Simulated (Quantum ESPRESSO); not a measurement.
# CaF2 (Fluorite): pressure against volume, fitted and tested on a withheld row

System: CaF2 (Fluorite), 1 Ca and 2 F in the cell, space group Fm-3m. From the study “CaF2 (Fluorite): the LO frequency by hand”.

Method: DFT LDA, scalar-relativistic, plane waves, GBRV ultrasoft pseudopotentials (Quantum ESPRESSO 7.5). Settings shared by all rows: cutoff 55 Ry, 8×8×8 k-mesh, fixed occupations, SCF threshold 1.00e-12 Ry.

Each row is one run; the cell is scaled evenly and the fractional positions agree within 0.0002.

Computed values, one withheld (times on 4 MPI ranks of Intel Xeon Platinum 8488C (Sapphire Rapids), shared host):

| volume (Å³/atom) | pressure (GPa) | time |
| --- | --- | --- |
| 11.835 | 7.24 | 12 s |
| 12.213 | 3.32 | 11 s |
| 12.591 | 0.00 | 11 s |
| 12.968 | ? | 14 s |
| 13.346 | -5.18 | 12 s |

**Question.** Choose a law, fit it, and give the withheld pressure (volume = 12.968 Å³/atom).

**Law.** The bulk modulus is B = −dP/d ln V, and it changes with volume, so the pressure is fitted as a parabola in u = ln(V/12.591). In symbols, P = c0 + c1 u + c2 u², with pressure in GPa.

**Fit.** Least squares on 4 rows gives c0 = -0.0092297, c1 = -102.45 and c2 = 235.011.

| volume (Å³/atom) | u | computed | fit | computed − fit |
| --- | --- | --- | --- | --- |
| 11.835 | -0.061921 | 7.24 | 7.236 | 0.004 |
| 12.213 | -0.030481 | 3.32 | 3.332 | -0.012 |
| 12.591 | 0 | 0.00 | -0.009 | 0.009 |
| 13.346 | 0.058234 | -5.18 | -5.178 | -0.002 |

At V = 12.591, where u = 0, the slope gives B = −dP/d ln V = 102 GPa. The fit crosses zero pressure at u = -9.0e-5, V = 12.59 Å³/atom.

**Prediction.** At volume = 12.968 Å³/atom, u = 0.029503, so the law predicts -2.827 GPa. The computed value is -2.81 GPa, 0.017 above the prediction (0.6 % of it). The row lies between fitted rows, so this is an interpolation.

[Hosts, paths, dates, database ids (printed as entryN), source tags and the programs' standing remarks are cut or masked in the printed files.]
